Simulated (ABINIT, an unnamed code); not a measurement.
## Converging GW for MgTe (F-43m) in ABINIT

Wanted: a converged G0W0 gap of MgTe (F-43m), or an estimate of the limit.

Main program and level: ABINIT 10.8.3; LDA and many-body steps on it, plane waves.

**1. The starting structure**

It takes space group F-43m (No. 216, cubic). The conventional cell has a = 6.464 Å, b = 6.464 Å, c = 6.464 Å, α = 90.00°, β = 90.00°, γ = 90.00°. Nearest to Mg lie 4 Te at 2.80 Å. Nearest to Te lie 4 Mg at 2.80 Å. Farther neighbours and most contacts between anions are not listed.

As a file:

```cif
data_structure
_symmetry_space_group_name_H-M 'F-43m'
_symmetry_Int_Tables_number 216
_cell_length_a 6.4640
_cell_length_b 6.4640
_cell_length_c 6.4640
_cell_angle_alpha 90.000
_cell_angle_beta 90.000
_cell_angle_gamma 90.000
_cell_volume 270.09
loop_
_atom_site_label
_atom_site_type_symbol
_atom_site_symmetry_multiplicity
_atom_site_Wyckoff_symbol
_atom_site_fract_x
_atom_site_fract_y
_atom_site_fract_z
_atom_site_occupancy
Mg1 Mg 4 a 0.00000 0.00000 0.00000 1
Te1 Te 4 c 0.25000 0.25000 0.25000 1
```

The cell and positions are those that the Materials Project relaxed with its own functionals (PBE, PBE+U or r2SCAN), kept fixed. Spin-orbit coupling is left out unless a step names it.

**2. Empty states on the mesh, 4×4×4 mesh, 134 bands**

This step: ABINIT 10.8.3; DFT, LDA, plane waves, norm-conserving pseudopotentials.

The sums over transitions need many empty states on a uniform mesh; this step solves for them.

Input file run.abi:

```
acell 3*1.0 Angstrom
rprim 
  -0.000000000000 3.231998823900 3.231998823900
  3.231998823900 -0.000000000000 3.231998823900
  3.231998823900 3.231998823900 -0.000000000000
ntypat 2
znucl 12 52
natom 2
typat 1 2
xred 
  0.000000000000 0.000000000000 0.000000000000
  0.750000000000 0.750000000000 0.750000000000
pp_dirpath "pseudos"
pseudos "Mg.upf, Te.upf"
ecut 38
ngkpt 4 4 4
nshiftk 1
shiftk 0 0 0
kptopt 1
chksymbreak 0
iscf -2
irdden 1
istwfk *1
nband 134
nbdbuf 12
tolwfr 1e-09
nstep 60
prtvol 0
indata_prefix "in"
outdata_prefix "out"
tmpdata_prefix "tmp"
```

Started as:

```
OMP_NUM_THREADS=1 mpirun -n 4 abinit run.abi > log
```

Numbers of over 12 decimals in the logs are rounded to 6 here.

The program printed:

```text
.Version 10.8.3 of ABINIT. v10.8.2 released Aug 2026.

 Symmetries : space group F-4 3 m (#216); Bravais cF (face-center cubic)
[... echo of the input left out ...]
== DATASET  1 ==================================================================
-   mpi_nproc: 4, omp_nthreads: 1 (-1 if OMP is not activated)

--- !DatasetInfo
iteration_state: {dtset: 1, }
dimensions: {natom: 2, nkpt: 8, mband: 134, nsppol: 1, nspinor: 1, nspden: 1, mpw: 5120, }
cutoff_energies: {ecut:  38.0, pawecutdg:  -1.0, }
[...]
2.53831    2.56428    2.56428    2.56428    2.56710    2.56710    2.59867    2.59867
   2.59867    2.72553    2.79881    2.79881    2.79881    2.90212    2.90213    2.90218
   2.90262    2.90263    2.90274    2.90646    2.93622    2.93656
 prteigrs : prtvol=0 or 1, do not print more k-points.

== END DATASET(S) ==============================================================
================================================================================

 -outvars: echo values of variables after computation  --------
            nband         134
             nkpt           8
          spgroup         216
 [... the other variables as echoed above ...]

 Calculation completed.
```

The job ended after 39 s (4 MPI ranks of Intel Xeon Platinum 8559C (Emerald Rapids), shared host; peak memory 0.42 GiB).

Numbers from this step:

- gap: 2.177 eV
- k of the valence top: 0, 0, 0
- k of the conduction bottom: 0, 0, 0
- least direct gap: 2.177 eV
- k points computed: 8
- lowest point of the top converged band, above the valence top: 72.6985 eV

On this mesh the gap is 2.177 eV.

The density comes from a self-consistent run that is not shown.

**3. Screening, 4×4×4 mesh, 26 bands, screening to 62.6 eV**

The RPA dielectric matrix is built and inverted for each q.

This step: RPA screening on LDA, plane waves, norm-conserving pseudopotentials.

run.abi: that of step 2 with these lines changed.

```diff
@@ -20,10 +20,11 @@
 chksymbreak 0
-iscf -2
-irdden 1
 istwfk *1
-nband 134
-nbdbuf 12
-tolwfr 1e-09
-nstep 60
-prtvol 0
+occopt 1
+irdwfk 1
+optdriver 3
+nband 26
+ecuteps 2.3
+inclvkb 2
+awtr 1
+symchi 1
 indata_prefix "in"
```

The program printed:

```text
.Version 10.8.3 of ABINIT. v10.8.2 released Aug 2026.

 Symmetries : space group F-4 3 m (#216); Bravais cF (face-center cubic)
[... echo of the input left out ...]
== DATASET  1 ==================================================================
-   mpi_nproc: 4, omp_nthreads: 1 (-1 if OMP is not activated)

--- !DatasetInfo
iteration_state: {dtset: 1, }
dimensions: {natom: 2, nkpt: 8, mband: 26, nsppol: 1, nspinor: 1, nspden: 1, mpw: 5120, }
cutoff_energies: {ecut:  38.0, pawecutdg:  -1.0, }
electrons: {nelect:   2.60000000E+01, charge:   0.00000000E+00, occopt:   1.00000000E+00, tsmear:   1.00000000E-02, }

 SCREENING: Calculation of the susceptibility and dielectric matrices

 Based on a program developped by R.W. Godby, V. Olevano, G. Onida, and L. Reining.
 Incorporated in ABINIT by V. Olevano, G.-M. Rignanese, and M. Torrent.
.Using double precision arithmetic ; gwpc =  8

[... cell and pseudopotentials left out ...]
--------------------------------------------------------------------------------

 ==== K-mesh for the wavefunctions ====
 Number of points in the irreducible wedge :     8
[... list of points left out ...]
 Together with 24 symmetry operations and time-reversal symmetry
 yields    64 points in the full Brillouin Zone.

 ==== Q-mesh for the screening function ====
 Number of points in the irreducible wedge :     8
[... list of points left out ...]
 Together with 24 symmetry operations and time-reversal symmetry
 yields    64 points in the full Brillouin Zone.

 setmesh: FFT mesh size selected  =    30x   30x   30
          total number of points  =        27000

 vcoul_init : cutoff-mode = AUXILIARY_FUNCTION
 q-points for optical limit:   1
     1)      0.000010    0.000020    0.000030

- screening: taking advantage of time-reversal symmetry
- Maximum band index for partially occupied states nbvw = 13
- Remaining bands to be divided among processors   nbcw = 13
- Number of bands treated by each node ~3

 Number of electrons calculated from density =   26.0000; Expected =   26.0000
 average of density, n =  0.057060
 r_s =    1.6114
 omega_plasma =   23.0421 [eV]

 calculating chi0 at frequencies [eV] :
  1    0.000000E+00    0.000000E+00
  2    0.000000E+00    2.304211E+01

--------------------------------------------------------------------------------
  q-point number  1        q = ( 0.000000, 0.000000, 0.000000) [r.l.u.]
--------------------------------------------------------------------------------
[... chi0 elements left out ...]
 For q-point:  0.000010 0.000020 0.000030
  dielectric constant =   6.6760
  dielectric constant without local fields =   7.8014

  Average fulfillment of the sum rule on Im[epsilon] for q-point    1 :     16.37  [%]
[... wings left out ...]
  q-point number  2        q = ( 0.250000, 0.000000, 0.000000) [r.l.u.]
--------------------------------------------------------------------------------
[... chi0 elements left out ...]
  Average fulfillment of the sum rule on Im[epsilon] for q-point    2 :     31.22  [%]

 [... 6 further q-points ...]
```

Run time: 5.3 s. Hardware: 4 MPI ranks; peak memory 0.63 GiB.

Numbers from this step:

```yaml
eps_infinity_with_local_fields_on_this_mesh_along_the_program_s_q_direction: 6.676
the_same_without_local_fields: 7.801
plasma_frequency: 23.04 eV
plane_waves_in_the_screening_matrix: 65
```

Local fields lower ε∞ by 14 %.

**4. 26 bands, 62.6 eV**

The self-energy is evaluated for the states that the input lists, and the levels follow from it, in one-shot runs by the linearised quasiparticle equation.

This step: G0W0 on LDA, plane waves, norm-conserving pseudopotentials.

run.abi: that of step 3 with these lines changed.

```diff
@@ -23,8 +23,15 @@
 irdwfk 1
-optdriver 3
+optdriver 4
 nband 26
+gwcalctyp 0
+ecutsigx 38
+symsigma 1
+nkptgw 1
+kptgw 
+  0.0000000000 0.0000000000 0.0000000000
+bdgw 
+  11 17
 ecuteps 2.3
-inclvkb 2
-awtr 1
-symchi 1
+irdscr 1
+ppmodel 1
 indata_prefix "in"
```

The program printed:

```text
.Version 10.8.3 of ABINIT. v10.8.2 released Aug 2026.

 Symmetries : space group F-4 3 m (#216); Bravais cF (face-center cubic)
[... echo of the input left out ...]
== DATASET  1 ==================================================================
-   mpi_nproc: 4, omp_nthreads: 1 (-1 if OMP is not activated)

--- !DatasetInfo
iteration_state: {dtset: 1, }
dimensions: {natom: 2, nkpt: 8, mband: 26, nsppol: 1, nspinor: 1, nspden: 1, mpw: 5120, }
cutoff_energies: {ecut:  38.0, pawecutdg:  -1.0, }
electrons: {nelect:   2.60000000E+01, charge:   0.00000000E+00, occopt:   1.00000000E+00, tsmear:   1.00000000E-02, }

 SIGMA: Calculation of the GW corrections

 Based on a program developped by R.W. Godby, V. Olevano, G. Onida, and L. Reining.
 Incorporated in ABINIT by V. Olevano, G.-M. Rignanese, and M. Torrent.
.Using double precision arithmetic ; gwpc =  8

[... cell and pseudopotentials left out ...]
--------------------------------------------------------------------------------

 ==== K-mesh for the wavefunctions ====
 Number of points in the irreducible wedge :     8
[... list of points left out ...]
 Together with 24 symmetry operations and time-reversal symmetry
 yields    64 points in the full Brillouin Zone.

 ==== Q-mesh for screening function ====
 Number of points in the irreducible wedge :     8
[... list of points left out ...]
 Together with 24 symmetry operations and time-reversal symmetry
 yields    64 points in the full Brillouin Zone.

 vcoul_init : cutoff-mode = AUXILIARY_FUNCTION
 q-points for optical limit:   1
     1)      0.000010    0.000020    0.000030
 setmesh: FFT mesh size selected  =    48x   48x   48
          total number of points  =       110592

 Number of electrons calculated from density =   26.0000; Expected =   26.0000
 average of density, n =  0.057060
 r_s =    1.6114
 omega_plasma =   23.0421 [eV]

 === KS Band Gaps ===
  >>>> For spin  1
   Minimum direct gap =   2.1769 [eV], located at k-point      :   0.0000  0.0000  0.0000
   Fundamental gap    =   2.1769 [eV], Top of valence bands at :   0.0000  0.0000  0.0000
                                       Bottom of conduction at :   0.0000  0.0000  0.0000
 SIGMA fundamental parameters:
 PLASMON POLE MODEL  1
 number of plane-waves for SigmaX                 5029
 number of plane-waves for SigmaC and W             65
 number of plane-waves for wavefunctions          5029
 number of bands                                    26
 number of independent spin polarizations            1
 number of spinorial components                      1
 number of k-points in IBZ                           8
 number of q-points in IBZ                           8
 number of symmetry operations                      24
 number of k-points in BZ                           64
 number of q-points in BZ                           64
 number of frequencies for dSigma/dE                 9
 frequency step for dSigma/dE [eV]                0.25
 number of omega for Sigma on real axis              0
 max omega for Sigma on real axis  [eV]           0.00
 zcut for avoiding poles [eV]                     0.10

 EPSILON^-1 parameters (SCR file):
 dimension of the eps^-1 matrix on file             65
 dimension of the eps^-1 matrix used                65
 number of plane-waves for wavefunctions          5029
 number of bands                                    26
 number of q-points in IBZ                           8
 number of frequencies                               2
 number of real frequencies                          1
 number of imag frequencies                          1

 matrix elements of self-energy operator (all in [eV])

 Perturbative Calculation

--- !SelfEnergy_ee
iteration_state: {dtset: 1, }
kpoint     : [   0.000,    0.000,    0.000, ]
spin       : 1
KS_gap     :    2.177
QP_gap     :    3.686
Delta_QP_KS:    1.509
data: !SigmaeeData |
     Band     E0 <VxcDFT>   SigX SigC(E0)      Z dSigC/dE  Sig(E)    E-E0       E
       11   1.467 -12.024 -14.958   2.392   0.793  -0.261 -12.453  -0.429   1.038
       12   1.467 -12.024 -14.958   2.392   0.793  -0.261 -12.453  -0.429   1.038
       13   1.467 -12.024 -14.958   2.392   0.793  -0.261 -12.453  -0.429   1.038
       14   3.644  -9.878  -5.995  -2.554   0.812  -0.232  -8.798   1.080   4.724
       15   6.878  -9.214  -4.419  -2.980   0.800  -0.249  -7.762   1.452   8.330
       16   6.878  -9.214  -4.419  -2.980   0.800  -0.249  -7.762   1.452   8.330
       17   6.878  -9.214  -4.419  -2.980   0.800  -0.249  -7.762   1.452   8.330

== END DATASET(S) ==============================================================
================================================================================

 -outvars: echo values of variables after computation  --------
           etotal      0.0000000000E+00
            nband          26
             nkpt           8
          spgroup         216
 [... the other variables as echoed above ...]

 Calculation completed.
```

Run time: 2.8 s. Hardware: 4 MPI ranks; peak memory 0.21 GiB; 10 s of CPU time.

This step gave:

| Item | Value |
| --- | --- |
| G0W0 gap on the points computed | 3.686 eV |
| starting gap on the mesh | 2.177 eV |
| k of the valence top | 0, 0, 0 |
| k of the conduction bottom | 0, 0, 0 |
| Z at the valence top | 0.793 |
| Z at the conduction bottom | 0.812 |
| least direct G0W0 gap on the computed points | 3.686 eV |

The gap on the mesh goes from 2.18 eV to 3.69 eV, a correction of +1.51 eV.

**5. Screening, 4×4×4 mesh, 57 bands, screening to 114.3 eV**

This step: RPA screening on LDA, plane waves, norm-conserving pseudopotentials.

run.abi: that of step 4 with these lines changed.

```diff
@@ -23,15 +23,8 @@
 irdwfk 1
-optdriver 4
-nband 26
-gwcalctyp 0
-ecutsigx 38
-symsigma 1
-nkptgw 1
-kptgw 
-  0.0000000000 0.0000000000 0.0000000000
-bdgw 
-  11 17
-ecuteps 2.3
-irdscr 1
-ppmodel 1
+optdriver 3
+nband 57
+ecuteps 4.2
+inclvkb 2
+awtr 1
+symchi 1
 indata_prefix "in"
```

The program printed:

```text
.Version 10.8.3 of ABINIT. v10.8.2 released Aug 2026.

 Symmetries : space group F-4 3 m (#216); Bravais cF (face-center cubic)
[... echo of the input left out ...]
== DATASET  1 ==================================================================
-   mpi_nproc: 4, omp_nthreads: 1 (-1 if OMP is not activated)

--- !DatasetInfo
iteration_state: {dtset: 1, }
dimensions: {natom: 2, nkpt: 8, mband: 57, nsppol: 1, nspinor: 1, nspden: 1, mpw: 5120, }
cutoff_energies: {ecut:  38.0, pawecutdg:  -1.0, }
electrons: {nelect:   2.60000000E+01, charge:   0.00000000E+00, occopt:   1.00000000E+00, tsmear:   1.00000000E-02, }

 SCREENING: Calculation of the susceptibility and dielectric matrices

 Based on a program developped by R.W. Godby, V. Olevano, G. Onida, and L. Reining.
 Incorporated in ABINIT by V. Olevano, G.-M. Rignanese, and M. Torrent.
.Using double precision arithmetic ; gwpc =  8

[... cell and pseudopotentials left out ...]
--------------------------------------------------------------------------------

 ==== K-mesh for the wavefunctions ====
 Number of points in the irreducible wedge :     8
[... list of points left out ...]
 Together with 24 symmetry operations and time-reversal symmetry
 yields    64 points in the full Brillouin Zone.

 ==== Q-mesh for the screening function ====
 Number of points in the irreducible wedge :     8
[... list of points left out ...]
 Together with 24 symmetry operations and time-reversal symmetry
 yields    64 points in the full Brillouin Zone.

 setmesh: FFT mesh size selected  =    32x   32x   32
          total number of points  =        32768

 vcoul_init : cutoff-mode = AUXILIARY_FUNCTION
 q-points for optical limit:   1
     1)      0.000010    0.000020    0.000030

- screening: taking advantage of time-reversal symmetry
- Maximum band index for partially occupied states nbvw = 13
- Remaining bands to be divided among processors   nbcw = 44
- Number of bands treated by each node ~11

 Number of electrons calculated from density =   26.0000; Expected =   26.0000
 average of density, n =  0.057060
 r_s =    1.6114
 omega_plasma =   23.0421 [eV]

 calculating chi0 at frequencies [eV] :
  1    0.000000E+00    0.000000E+00
  2    0.000000E+00    2.304211E+01

--------------------------------------------------------------------------------
  q-point number  1        q = ( 0.000000, 0.000000, 0.000000) [r.l.u.]
--------------------------------------------------------------------------------
[... chi0 elements left out ...]
 For q-point:  0.000010 0.000020 0.000030
  dielectric constant =   6.7025
  dielectric constant without local fields =   7.8435

  Average fulfillment of the sum rule on Im[epsilon] for q-point    1 :     41.02  [%]
[... wings left out ...]
  q-point number  2        q = ( 0.250000, 0.000000, 0.000000) [r.l.u.]
--------------------------------------------------------------------------------
[... chi0 elements left out ...]
  Average fulfillment of the sum rule on Im[epsilon] for q-point    2 :     52.79  [%]

 [... 6 further q-points ...]
```

Wall time 14 s (4 MPI ranks); peak memory 0.84 GiB.

Numbers from this step:

```yaml
eps_infinity_with_local_fields_on_this_mesh_along_the_program_s_q_direction: 6.702
the_same_without_local_fields: 7.843
plasma_frequency: 23.04 eV
plane_waves_in_the_screening_matrix: 169
```

(Continued in part 2 of 2.)

[Paths, hosts, dates, memory and timing lines, banners, echoed tables and standing remarks are left out of the program output.]

[Logs are printed without paths, hosts, clocks, repeated set-up lines and the standing remarks that a program may print on its own settings, such as how far it seeks lower states.]

[Runs of the session that timed out or met a known fault of the program may be left out.]

[Hosts, paths, dates, database ids (printed as entryN), source tags and the programs' standing remarks are cut or masked in the printed files.]

[G0W0 gaps are taken among the corrected bands and points alone; a level outside them can change the order at an edge.]

[Where the unnamed code stands beside ABINIT at settings called matched, ABINIT's density can come from a denser mesh and the files from another edition; pairs whose starting gaps differed by over 0.03 eV were left out, so agreement reads better than it is.]
